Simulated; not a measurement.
# What other settings do to the phonons of YbAl3 (Pm-3m)

Wanted: the effect of changed and faulty phonon settings on YbAl3 (Pm-3m).

Calculated with an electronic-structure code; DFT PBEsol, scalar-relativistic, plane waves, PAW.

This is a report of a sequence of runs, with most program output left out.

## Step 1: Set-up

The structure is cubic, space group Pm-3m (No. 221). The conventional cell has a = 4.175 Å, b = 4.175 Å, c = 4.175 Å, α = 90.00°, β = 90.00°, γ = 90.00°. Yb has 12 Al at 2.95 Å nearest. Nearest to Al lie 4 Yb at 2.95 Å and 8 Al at 2.95 Å. Farther neighbours are not listed.

## Step 2: Zone-centre response

The cell comes from relaxations at this level that are not shown. The zone centre comes first: it holds the modes that light can see, as far as symmetry allows. No field response is asked, since the mesh shows no gap.

Input file input.yaml:

```yaml
crystal:
  lattice:
    - [4.1754655244, 0.0, 0.0]
    - [0.0, 4.1754655244, 0.0]
    - [0.0, 0.0, 4.1754655244]
  atoms:
    - { symbol: Yb, position: [0.0, 0.0, 0.0] }
    - { symbol: Al, position: [0.0, 0.5, 0.5] }
    - { symbol: Al, position: [0.5, 0.5, 0.0] }
    - { symbol: Al, position: [0.5, 0.0, 0.5] }
kpoints:
  mp_grid: { grid: [12, 12, 12] }
hamiltonian:
  xc: pbesol
scf:
  occupations: { method: methfessel_paxton, width: 0.2 }
output:
  eigenvalues: true
phonons:
  method: dfpt
```

Command:

```
> dft run input.yaml --threads 4 --pin off --max-ram 14336MiB --backend cpu --events-out ev --progress --plain --runs-dir out
```

Wall time 48 s (4 threads of Arm Neoverse V2, shared host); peak memory 1.8 GiB; 3 min of CPU time.

Numbers from this step:

* volume per atom: 18.20 Å³
* gap on the k-mesh: 0 eV
* sum-rule residual before enforcement: 1.61e-5 eV/Å²
* point group: m-3m
* highest optical mode at the zone centre (no LO-TO term): 267.6 cm⁻¹
* lowest optical zone-centre mode: 182.1 cm⁻¹

Patterns of degenerate modes are one choice out of their space. The modes at Γ (shares of kinetic energy by element, %):

```tsv
mode	frequency (cm⁻¹)	symmetry	Yb %	Al %
1	0.0	acoustic	68	32
2	0.0	acoustic	68	32
3	0.0	acoustic	68	32
4	182.1	T1u	20	80
5	182.1	T1u	20	80
6	182.1	T1u	20	80
7	239.1	T2u	0	100
8	239.1	T2u	0	100
9	239.1	T2u	0	100
10	267.6	T1u	12	88
11	267.6	T1u	12	88
12	267.6	T1u	12	88
```

Displacements in mode 4 (182.1 cm⁻¹), the largest set to 1:
```
Yb1 -0.20 -0.01 -0.01
Al2  1.00  0.01  0.01
Al3  0.14  0.01  0.06
Al4  0.14  0.06  0.01
```

Displacements in mode 10 (267.6 cm⁻¹), the largest set to 1:
```
Yb1 -0.22 -0.03  0.00
Al2 -0.56  0.14 -0.02
Al3  1.00  0.14  0.01
Al4  1.00 -0.08 -0.02
```

Before it was imposed, the acoustic sum rule was missed by 1.6e-5 eV/Å². Small misses are needed for a sound result but don't prove that mesh and cutoff are converged. The lowest optical mode is real, 182 cm⁻¹.

## Step 3: Response at finite wavevector

Stability and thermal properties need the whole zone. Linear response on a 4×4×4 q mesh gives force constants as far as a supercell of that size would.

input.yaml: that of step 2 with these lines changed.

```diff
@@ -20 +20,8 @@
   method: dfpt
+  qmesh: [4, 4, 4]
+  temperatures: { t_max: 1000, t_step: 50 }
+  qpath:
+    path:
+      - [[0.0, 0.0, 0.0], [0.0, 0.5, 0.0], [0.5, 0.5, 0.0], [0.0, 0.0, 0.0], [0.5, 0.5, 0.5], [0.0, 0.5, 0.0]]
+      - [[0.5, 0.5, 0.5], [0.5, 0.5, 0.0]]
+    npoints: 10
```

The job ended after 21 min (4 threads; peak memory 6 GiB; 82 min of CPU time).

Numbers from this step:

| Property | Result |
| --- | --- |
| sum-rule residual before enforcement | 1.92e-5 eV/Å² |
| lowest frequency on the path | 0 cm⁻¹ |
| highest frequency on the path or at a solved wavevector | 288.4 cm⁻¹ |
| mean frequency | 199.3 cm⁻¹ |
| Debye temperature (second moment) | 391 K |
| logarithmic mean frequency | 184.9 cm⁻¹ |
| lowest mode on the q mesh (acoustic modes at Γ apart) | 67.79 cm⁻¹ |
| zero-point energy per atom | 37.06 meV |
| heat capacity at 300 K | 22.96 J/(mol atoms K) |
| vibrational entropy at 300 K | 28.96 J/(mol atoms K) |

Frequencies (cm⁻¹) solved at each irreducible wavevector; negative means imaginary. Frequencies by wavevector, by row:

```tsv
q in reciprocal lattice units	star	mode 1	mode 2	mode 3	mode 4	mode 10	mode 11	mode 12
0 0 0	1	0	0	0	182.1	267.6	267.6	267.6
0 0 0.25	6	67.8	67.8	89.7	181.6	259.5	265.6	265.6
0 0 -0.5	3	106.8	106.8	128.1	171.3	259.2	259.2	263.9
0 0.25 0.25	12	75.3	92.8	117.8	165.9	262.5	262.6	269
0 0.25 -0.5	12	103.9	114	117.5	159.9	256.7	259.9	276.5
0 -0.5 -0.5	3	109.5	109.5	131.3	145.1	265.5	265.5	282.7
0.25 0.25 0.25	8	87.1	87.1	128.6	163.1	266.7	273	273
0.25 0.25 -0.5	12	99.6	106.4	116.5	152.7	268.6	270	283.3
0.25 -0.5 -0.5	6	98.1	98.1	111.5	137.2	279.5	279.5	285
-0.5 -0.5 -0.5	1	85.9	85.9	85.9	124.3	288.4	288.4	288.4
```

Symmetry leaves 10 wavevectors to solve. The lowest mode among them, the acoustic zeros apart, lies at q = (0, 0, 0.25) and is real, 67.8 cm⁻¹.

## Step 4: Test: the unrelaxed cell

The change under test: the unrelaxed cell. Away from rest the second derivatives are not those of a minimum. Against the base run the input also has a 2×2×2 q mesh and a cap on SCF iterations.

input.yaml: that of step 3 with these lines changed.

```diff
@@ -2,5 +2,5 @@
   lattice:
-    - [4.1754655244, 0.0, 0.0]
-    - [0.0, 4.1754655244, 0.0]
-    - [0.0, 0.0, 4.1754655244]
+    - [4.2921, 0.0, 0.0]
+    - [0.0, 4.2921, 0.0]
+    - [0.0, 0.0, 4.2921]
   atoms:
@@ -16,2 +16,3 @@
   occupations: { method: methfessel_paxton, width: 0.2 }
+  max_iter: 100
 output:
@@ -20,3 +21,3 @@
   method: dfpt
-  qmesh: [4, 4, 4]
+  qmesh: [2, 2, 2]
   temperatures: { t_max: 1000, t_step: 50 }
```

It took 3.2 min on 4 threads; peak memory 1.6 GiB; 13 min of CPU time.

The run finished. A setting was moved off its sound value on purpose, so it serves as a test and not as the result.

The fault put into the input: phonons at the unrelaxed input cell.

## Step 5: Test: shifted k mesh

The change under test: shifted k mesh. A shifted mesh samples other points and can lower the symmetry. Against the base run the input also has a 2×2×2 q mesh.

input.yaml, the sections that differ from step 4:

```yaml
crystal:
  lattice:
    - [4.1754655244, 0.0, 0.0]
    - [0.0, 4.1754655244, 0.0]
    - [0.0, 0.0, 4.1754655244]
  atoms:
    - { symbol: Yb, position: [0.0, 0.0, 0.0] }
    - { symbol: Al, position: [0.0, 0.5, 0.5] }
    - { symbol: Al, position: [0.5, 0.5, 0.0] }
    - { symbol: Al, position: [0.5, 0.0, 0.5] }
kpoints:
  mp_grid: { grid: [12, 12, 12], shift: [0.5, 0.5, 0.5] }
scf:
  occupations: { method: methfessel_paxton, width: 0.2 }
# hamiltonian, output, phonons: as in step 4
```

The job ended after 2.1 min (4 threads; peak memory 1.1 GiB; 8 min of CPU time).

Numbers from this step:

```yaml
sum_rule_residual_before_enforcement: 2.02e-5 eV/Å²
mean_frequency: 199.5 cm⁻¹
logarithmic_mean_frequency: 185.5 cm⁻¹
highest_optical_mode_at_the_zone_centre_no_lo_to_term: 267.7 cm⁻¹
lowest_optical_zone_centre_mode: 182.2 cm⁻¹
lowest_mode_on_the_q_mesh_acoustic_modes_at_gamma_apart: 86.04 cm⁻¹
zero_point_energy_per_atom: 37.09 meV
vibrational_entropy_at_300_k: 28.88 J/(mol atoms K)
```

Frequencies (cm⁻¹) solved at each irreducible wavevector; negative means imaginary. Frequencies by wavevector, by row:

```tsv
q in reciprocal lattice units	star	mode 1	mode 2	mode 3	mode 4	mode 10	mode 11	mode 12
0 0 0	1	0	0	0	182.2	267.7	267.7	267.7
0 0 -0.5	3	106.8	106.8	128	171.3	259.2	259.2	263.8
0 -0.5 -0.5	3	109.5	109.5	131.3	145.1	265.5	265.5	282.5
-0.5 -0.5 -0.5	1	86	86	86	124.2	288.4	288.4	288.4
```

Patterns of degenerate modes are one choice out of their space. Modes at Γ, with each element's share of the kinetic energy:

```tsv
mode	frequency (cm⁻¹)	symmetry	Yb %	Al %
1	0.0	acoustic	68	32
2	0.0	acoustic	68	32
3	0.0	acoustic	68	32
4	182.2	T1u	20	80
5	182.2	T1u	20	80
6	182.2	T1u	20	80
7	239.1	T2u	0	100
8	239.1	T2u	0	100
9	239.1	T2u	0	100
10	267.7	T1u	12	88
11	267.7	T1u	12	88
12	267.7	T1u	12	88
```

With shifted k mesh the modes at Γ move by up to 0.1 cm⁻¹.

## Step 6: What came out

```
highest optical mode at the zone centre (no LO-TO term), base           : 268 cm⁻¹
lowest optical zone-centre mode, base                                   : 182 cm⁻¹
highest optical mode at the zone centre (no LO-TO term), shifted k mesh : 268 cm⁻¹
lowest optical zone-centre mode, shifted k mesh                         : 182 cm⁻¹
```

Of the tests that ran, the largest move (39.0 cm⁻¹) comes with the unrelaxed cell. With the unrelaxed cell the modes at Γ move by up to 39.0 cm⁻¹, and the result is not to be trusted. With shifted k mesh the modes at Γ move by up to 0.1 cm⁻¹. With no gap, or one that is small against the smearing, the frequencies hang on the k mesh and the smearing, most of all near Kohn anomalies. The phonon runs are without spin polarisation, although the cell has an odd electron count. The 4f shell is treated without a U, so valence and screening may be off. Spin-orbit coupling is left out, which can matter for the heavy elements here. A phonon run warned that its eigensolver left some bands unconverged in a pass. These are harmonic frequencies at zero temperature: anharmonic shifts, linewidths and thermal expansion are left out.

[Logs are printed without paths, hosts, clocks, repeated set-up lines and the standing remarks that a program may print on its own settings, such as how far it seeks lower states.]

[Hosts, paths, dates, database ids (printed as entryN), source tags and the programs' standing remarks are cut or masked in the printed files.]
